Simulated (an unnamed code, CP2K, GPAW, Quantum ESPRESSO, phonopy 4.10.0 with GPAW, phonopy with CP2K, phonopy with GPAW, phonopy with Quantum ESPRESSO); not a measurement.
# ZrO2 (Cubic zirconia): phonons from several programs, part 2 of 4

Aim: the phonons of ZrO2 (Cubic zirconia) from the forces of several programs and bases.

Quantum ESPRESSO 7.5; DFT PBE, scalar-relativistic, plane waves, JTH PAW pseudopotentials (first level; the others are named where they enter).

So far, highest frequency (cm⁻¹): step 5 (from forces to phonons, Quantum ESPRESSO PBE (own cell)) 664.

The database entry behind the starting cell differs from later determinations by our own check (about 0.5 % short), so it need not match the best structure at ambient conditions.

## Step 7: Displaced cells, GPAW PBE (own cell)

Level of this step: DFT PBE, scalar-relativistic, plane waves, GPAW PAW setups (GPAW).

The input, forces.py:

```python
import os
import numpy as np
from ase.io import read, write
from gpaw import GPAW, PW, FermiDirac
from glob import glob
from ase.parallel import parprint, world

def calculator(label):
    return GPAW(mode=PW(650), xc='PBE', kpts={'size': (3, 3, 3), 'gamma': True}, occupations=FermiDirac(0.01),
                convergence={'forces': 1e-4, 'density': 1e-7}, maxiter=200, txt=label + '.txt')

forces = []
for name in sorted(glob('POSCAR-*')):
    atoms = read(name, format='vasp')
    atoms.calc = calculator(name.replace('POSCAR', 'disp'))
    forces.append(atoms.get_forces())
    parprint(name, 'energy', round(atoms.get_potential_energy(), 6), 'eV  largest force', round(float(abs(forces[-1]).max()), 5), 'eV/A', flush=True)
if world.rank == 0:
    np.save('forces.npy', np.array(forces))
```

The input, POSCAR:

```
Zr O 
 1.0000000000000000
    -2.5514104000000004    0.0000000000000000    2.5514104000000004
     0.0000000000000000    2.5514104000000040    2.5514104000000013
    -2.5514104000000004    2.5514104000000031    0.0000000000000000
 Zr  O  
   1   2
Direct
 -0.0000000000000000  0.0000000000000000 -0.0000000000000000
  0.7499999999999999  0.7499999999999998  0.7500000000000002
  0.2500000000000000  0.2500000000000000  0.2500000000000001
```

The input, displace.py:

```python
import phonopy
from phonopy.interface.calculator import read_crystal_structure, write_supercells_with_displacements

cell, info = read_crystal_structure('POSCAR', interface_mode='vasp')
ph = phonopy.Phonopy(cell, supercell_matrix=[2, 2, 2], primitive_matrix='P')
ph.generate_displacements(distance=0.02)
write_supercells_with_displacements('vasp', ph.supercell, ph.supercells_with_displacements)
ph.save('phonopy_disp.yaml')
print(len(ph.supercells_with_displacements), 'displaced supercells of', len(ph.supercell), 'atoms')
```

Started as:

```
$ python displace.py
$ mpirun -n 4 gpaw python forces.py
```

What it wrote:

```text
POSCAR-001 energy -223.507135 eV  largest force 0.1824 eV/A
POSCAR-002 energy -223.507354 eV  largest force 0.16651 eV/A
```

Hardware: 4 MPI ranks of Arm Neoverse V1, shared host.

Worked out from the results:

```
net force left over, by displaced cell : 2.00e-5, 5.00e-5 eV/Å
```

The largest force components lie between 0.17 and 0.18 eV/Å. The forces are taken at 650 eV, well under the cutoff of the relaxation, so they carry a larger basis error.

## Step 8: From forces to phonons, GPAW PBE (own cell)

The input, phonons.py:

```python
import numpy as np
import phonopy

ph = phonopy.load('phonopy_disp.yaml', produce_fc=False, is_nac=False)
f = np.load('forces.npy')
ph.forces = f - f.mean(axis=1, keepdims=True)
ph.produce_force_constants()
ph.symmetrize_force_constants()
ph.run_mesh([2, 2, 2], is_gamma_center=True)
for q, w, x in zip(ph.mesh.qpoints, ph.mesh.weights, ph.mesh.frequencies):
    print('q', np.round(q, 4), 'weight', w, 'THz', np.round(x, 3))
ph.run_mesh([15, 15, 15], is_gamma_center=True)
ph.run_thermal_properties(temperatures=[100, 300], cutoff_frequency=0.05)
for t, F, S, C in zip(*ph.thermal_properties.thermal_properties):
    print(f'T {t:.0f} K  F {F:.3f} kJ/mol  S {S:.3f} J/K/mol  Cv {C:.3f} J/K/mol')
```

Started as:

```
$ python phonons.py
```

What it wrote:

```text
q [0. 0. 0.] weight 1 THz [-0.    -0.    -0.     6.628  6.628  6.628 16.591 16.591 16.591]
q [-0.5  0.   0. ] weight 4 THz [ 3.241  3.241  7.174 11.392 11.392 14.628 14.628 14.845 16.958]
q [-0.5 -0.5  0. ] weight 3 THz [-6.726  3.438  3.438  8.478  8.478 10.329 16.085 16.085 19.952]
T 100 K  F 17.849 kJ/mol  S 13.926 J/K/mol  Cv 22.689 J/K/mol
T 300 K  F 10.477 kJ/mol  S 58.323 J/K/mol  Cv 57.677 J/K/mol
```

Numbers from this step:

* lowest frequency on the path: -224.4 cm⁻¹
* highest optical zone-centre mode (no LO-TO term): 553.4 cm⁻¹
* lowest optical zone-centre mode: 221.1 cm⁻¹
* lowest mode on the q mesh (acoustic ones at the zone centre apart): -224.4 cm⁻¹

No LO-TO term; unit eigenvectors of the mass-weighted matrix. The modes at Γ (shares of kinetic energy by element, %):

```
mode  frequency (cm⁻¹)  symmetry  Zr %  O %
   1               0.0       T1u    74   26
   2               0.0       T1u    74   26
   3               0.0       T1u    74   26
   4             221.1       T1u    26   74
   5             221.1       T1u    26   74
   6             221.1       T1u    26   74
   7             553.4       T2g     0  100
   8             553.4       T2g     0  100
   9             553.4       T2g     0  100
```

Frequencies (cm⁻¹) at each irreducible wavevector; negative means imaginary. Frequencies by wavevector:

```
q (fractions)  star  mode 1  mode 2  mode 3  mode 4  mode 5  mode 6  mode 7  mode 8  mode 9
        0 0 0     1       0       0       0   221.1   221.1   221.1   553.4   553.4   553.4
     -0.5 0 0     4   108.1   108.1   239.3     380     380   487.9   487.9   495.2   565.6
  -0.5 -0.5 0     3  -224.4   114.7   114.7   282.8   282.8   344.5   536.5   536.5   665.5
```

Phonopy, no LO-TO term. The phonon branches at the labelled points (cm⁻¹):

```
    point  branch 1  branch 2  branch 3  branch 4  branch 5  branch 6  branch 7  branch 8  branch 9
        Γ         0         0         0       221       221       221       553       553       553
  halfway        61        61       250       278       278       373       503       555       555
        X      -224       115       115       283       283       344       537       537       666
  halfway      -194       114       142       287       296       337       534       541       659
        U       -77       114       192       290       304       352       524       548       642
jump to K       -77       114       192       290       304       352       524       548       642
  halfway        98       108       214       275       393       449       453       496       576
        Γ         0         0         0       221       221       221       553       553       553
  halfway        95        95       180       320       320       391       513       513       551
        L       108       108       239       380       380       488       488       495       566
  halfway       108       195       223       283       309       435       477       581       587
        W       109       154       166       254       254       442       442       612       615
  halfway      -161       112       168       258       313       348       513       562       653
        X      -224       115       115       283       283       344       537       537       666
```

The phonon branches as a text plot (rows in cm⁻¹):

```
    647 |          *********                                *****
    610 |        **         ***                        *****
    573 |  *****               ******          ********     ***
    536 |***    **************    *************    **         ***
    499 |   *  *          *********         **********      **
    462 |    **               ****            **  *** **** *
    424 |     *              * * *           *       *******
    387 |    * *          *** * *           *  *****        *
    350 |          *******  **   **        * **    **        ****
    313 |   *   ***     ****      **      ***        **      ***
    276 |  *  *********** *** *******    **           **** ** ***
    239 |***** *            ****   *******     ***************
    202 |    **  *       ***    **           **       **** **
    165 |               *   ***   *        **        *   **  **
    128 |   *       ************   *      *       ***      ******
     91 |  *    ****      **    *****    *******************
     54 | *  ***                  ***** **
     17 |****                       ****
    -20 |                                                   *
    -58 |
    -95 |                *
   -132 |                                                    *
   -169 |          *    *                                     *
   -206 |           ****                                       **
         Γ           X  U|K            Γ         L        W     X
```

The phonon density of states has structure finer than the step of the table below, so its rows give means over 25 cm⁻¹, whole bins alone (the curve runs from -229 to 694 cm⁻¹). Peaks (cm⁻¹: height): O 282.0: 0.0198, 433.0: 0.0120, 555.0: 0.0315; Zr 107.8: 0.0477, 229.7: 0.0147.

Phonopy on the run's constants, 19x19x19 mesh, Gaussian sigma 6.6 cm-1. Phonon density of states against wavenumber; means over each step; values in 1/cm⁻¹/cell:

```
wavenumber (cm⁻¹)        O       Zr
             -200   4.9e-4        0
             -175   6.2e-4        0
             -150   6.6e-4        0
             -125   5.6e-4        0
             -100   6.4e-4   2.5e-6
              -75   7.2e-4   1.1e-5
              -50   1.6e-4        0
              -25   5.9e-5   3.4e-7
                0   7.0e-5   4.5e-5
               25   4.3e-4   5.3e-4
               50   7.4e-4  0.00233
               75  0.00130  0.00689
              100  0.00188   0.0311
              125  0.00188   0.0157
              150  0.00235  0.00736
              175  0.00350  0.00719
              200  0.00258  0.00642
              225  0.00490   0.0118
              250  0.00733  0.00917
              275   0.0158  0.00862
              300   0.0157  0.00593
              325   0.0111  0.00270
              350   0.0113  0.00160
              375   0.0111   5.1e-4
              400  0.00841   4.0e-4
              425   0.0101   4.9e-4
              450  0.00884   3.7e-4
              475   0.0121   1.8e-4
              500   0.0157   1.3e-4
              525   0.0180   1.5e-4
              550   0.0268   1.9e-4
              575   0.0214   1.2e-4
              600   0.0114   5.3e-5
              625  0.00710   1.7e-5
              650  0.00359   3.0e-6
              675   3.8e-4        0
```

The thermal lines of the log leave the imaginary modes out and are not taken as results.

The highest mode goes from 664.1 cm⁻¹ in the first level to 665.5 cm⁻¹, in a cell 0.5 % smaller.

## Step 9: The two compared: Quantum ESPRESSO PBE JTH PAW 50 (own cell) and GPAW PBE 650 (own cell)

Modes are matched by rank at each shared wavevector, so modes of unlike symmetry can be paired where their order differs.

Worked out from the results:

* root-mean-square difference: 1.99 cm⁻¹
* largest difference: 3.9 cm⁻¹
* root-mean-square difference on the path: 1.7 cm⁻¹
* largest difference on the path: 12.7 cm⁻¹

The 12 of 24 modes that differ most. Frequencies side by side:

```
q (reciprocal lattice)  mode  Quantum ESPRESSO PBE JTH PAW 50 (own cell) (cm⁻¹)  GPAW PBE 650 (own cell) (cm⁻¹)
                 0 0 0     4                                              219.7                           221.1
                 0 0 0     5                                              219.7                           221.1
                 0 0 0     6                                              219.7                           221.1
                 0 0 0     7                                              550.2                           553.4
                 0 0 0     8                                              550.2                           553.4
                 0 0 0     9                                              550.2                           553.4
              -0.5 0 0     6                                              484.7                           487.9
              -0.5 0 0     7                                              484.7                           487.9
           -0.5 -0.5 0     1                                             -220.5                          -224.4
           -0.5 -0.5 0     4                                              280.4                           282.8
           -0.5 -0.5 0     5                                              280.4                           282.8
           -0.5 -0.5 0     9                                              664.1                           665.5
```

Lines: Quantum ESPRESSO PBE JTH PAW 50 (own cell). Phonon branches along the path, in cm⁻¹:

```
  point  branch 1  branch 2  branch 3  branch 4  branch 5  branch 6  branch 7  branch 8  branch 9
      Γ         0         0         0       220       220       220       550       550       550
halfway        61        61       249       276       276       371       502       553       553
      X      -220       115       115       280       280       344       536       536       664
halfway      -190       115       142       285       294       336       533       540       658
      U       -72       114       192       290       302       351       522       548       641
      K       -72       114       192       290       302       351       522       548       641
halfway        97       107       214       274       391       446       452       495       573
      Γ         0         0         0       220       220       220       550       550       550
halfway        94        94       180       318       318       390       510       510       549
      L       108       108       240       379       379       485       485       494       565
halfway       108       194       223       282       308       434       475       579       586
      W       109       153       167       253       253       441       441       611       614
halfway      -157       112       168       256       312       346       512       562       651
      X      -220       115       115       280       280       344       536       536       664
```

The same for GPAW PBE 650 (own cell):

```
point  branch 1  branch 2  branch 3  branch 4  branch 5  branch 6  branch 7  branch 8  branch 9
    Γ         0         0         0       221       221       221       553       553       553
    X      -224       115       115       283       283       344       537       537       666
    U       -77       114       192       290       304       352       524       548       642
    K       -77       114       192       290       304       352       524       548       642
    Γ         0         0         0       221       221       221       553       553       553
    L       108       108       239       380       380       488       488       495       566
    W       109       154       166       254       254       442       442       612       615
    X      -224       115       115       283       283       344       537       537       666
```

The first set of phonon branches as a text plot (rows in cm⁻¹):

```
    647 |          *********                                *****
    610 |         *         ***                        *****
    573 |     *  *             *****           ********     **
    536 |***** ***************    *************    **         ***
    499 |   *  *          *** *****         **********      **
    462 |    **              *****            **  *** **** *
    424 |     *              * * *           *       *******
    387 |    * *          *** * *           *   ****        *
    350 |          *******  **   **        * ***   **        ****
    313 |   *   ***     ****      **      ***        **      ***
    276 |  *  **************  **** **    **           **** ** ***
    239 | **** *            ****  ***** **     ************* *
    202 |*    *  *       ***    **     *     **       **** **
    165 |    *          *   ***   *        **        *  ***  **
    128 |   *       ************   *      *       ***      ******
     91 |  *    ****      **   ******    *******************
     54 | *  ***                  ***** **
     17 |****                       ****
    -20 |                                                   *
    -58 |
    -95 |                *
   -132 |          *                                         *
   -169 |               *                                     *
   -206 |           ****                                       **
         Γ           X   K             Γ         L        W     X
```

Differences on the mesh leave out the acoustic modes at Γ and count each listed wavevector once.

The largest difference on the solved modes is 3.9 cm⁻¹, 0.59 % of the first level's highest frequency, between 220i and 224i cm⁻¹ as paired by rank; along the path, away from Γ and branch by branch, the interpolated bands part by up to 13 cm⁻¹.

## Step 10: The level's own cell, CP2K PBE SZV-MOLOPT-SR-GTH

A level has its own equilibrium cell, which is sought here; levels that aren't relaxed below take the first one's cell. Gaussian orbitals (SZV-MOLOPT-SR-GTH) carry the states and a plane-wave grid the density; both limit the forces.

This step: DFT PBE, Gaussian and plane waves, SZV-MOLOPT-SR-GTH basis, GTH pseudopotentials (CP2K 2026.2).

The input, relax.py:

```python
import os
import numpy as np
from ase.io import read, write
from ase.units import Rydberg
from ase.calculators.cp2k import CP2K
from ase.constraints import FixSymmetry
from ase.optimize import BFGS
from ase.filters import FrechetCellFilter

INP = '''&FORCE_EVAL
 &DFT
  &XC
   &XC_FUNCTIONAL PBE
   &END
  &END
  &MGRID
   REL_CUTOFF 60
  &END
  &QS
   EPS_DEFAULT 1E-12
  &END
  &KPOINTS
   SCHEME MONKHORST-PACK 6 6 6
   GAMMA_CENTERED T
  &END
  &SCF
   EPS_SCF 2E-8
   SCF_GUESS ATOMIC
   ADDED_MOS 8
   &DIAGONALIZATION
   &END
   &MIXING
    METHOD BROYDEN_MIXING
    ALPHA 0.2
    NBUFFER 10
   &END
   &SMEAR
    METHOD FERMI_DIRAC
    ELECTRONIC_TEMPERATURE 300
   &END
  &END
 &END
&END'''

def calculator(label):
    return CP2K(command='mpirun -n 4 cp2k.psmp -s', label=label, xc=None, basis_set='SZV-MOLOPT-SR-GTH', basis_set_file='BASIS_MOLOPT',
                potential_file='GTH_POTENTIALS', pseudo_potential='GTH-PBE', cutoff=1200 * Rydberg, max_scf=200,
                stress_tensor=True, print_level='MEDIUM', inp=INP)

atoms = read('POSCAR')
atoms.set_constraint(FixSymmetry(atoms, symprec=1e-3))
atoms.calc = calculator('relax')
opt = BFGS(FrechetCellFilter(atoms), trajectory='relax.traj')
if not opt.run(fmax=0.002, steps=80):
    raise RuntimeError('relaxation not converged')
print('cell', atoms.cell.cellpar().round(4), 'volume per atom', round(atoms.get_volume() / len(atoms), 4))
```

The input, POSCAR:

```
Zr O 
 1.0000000000000000
    -2.5559225000000017    0.0000000000000000    2.5559225000000021
     0.0000000000000000    2.5559225000000021    2.5559225000000017
    -2.5559225000000017    2.5559225000000021    0.0000000000000000
 Zr  O  
   1   2
Direct
  0.0000000000000000  0.0000000000000000 -0.0000000000000000
  0.7500000000000000  0.7499999999999999  0.7500000000000001
  0.2500000000000000  0.2500000000000000  0.2500000000000000
```

Started as:

```
$ python relax.py
```

What it wrote:

```text
[clock times left out]
Step          Energy          fmax
BFGS:    0    -2157.707532        0.327431
BFGS:    1    -2157.711535        0.243263
BFGS:    2    -2157.716555        0.005338
BFGS:    3    -2157.716558        0.000091
cell [ 3.637  3.637  3.637 60.    60.    60.   ] volume per atom 11.3393
```

The steps of the relaxation:

```
step  energy less that of the first step (eV)  volume (Å³)
   1                                   0.0000        33.39
   2                                  -0.0040        33.55
   3                                  -0.0090        34.01
   4                                  -0.0090        34.02
```

```
conventional cell, symmetrised  before  after  change
                         a (Å)   5.112  5.143  +0.6 %
                         b (Å)   5.112  5.143  +0.6 %
                         c (Å)   5.112  5.143  +0.6 %
              volume (Å³/atom)   11.13  11.34  +1.9 %
```

Final coordinates:

```
CELL_PARAMETERS angstrom
-2.57173 0.00000 2.57173
0.00000 2.57173 2.57173
-2.57173 2.57173 0.00000
ATOMIC_POSITIONS crystal
Zr 0.00000 0.00000 0.00000
O 0.75000 0.75000 0.75000
O 0.25000 0.25000 0.25000
```

Worked out from the results:

```yaml
volume_per_atom: 11.34 Å³
```

Its volume is 1.9 % above that of the first level.

(Continued in part 3 of 4.)

[Host names and launcher messages were left out of these logs when they were recorded.]

[Logs are printed without paths, hosts, clocks, repeated set-up lines and the standing remarks that a program may print on its own settings, such as how far it seeks lower states.]

[Hosts, paths, dates, database ids (printed as entryN), source tags and the programs' standing remarks are cut or masked in the printed files.]
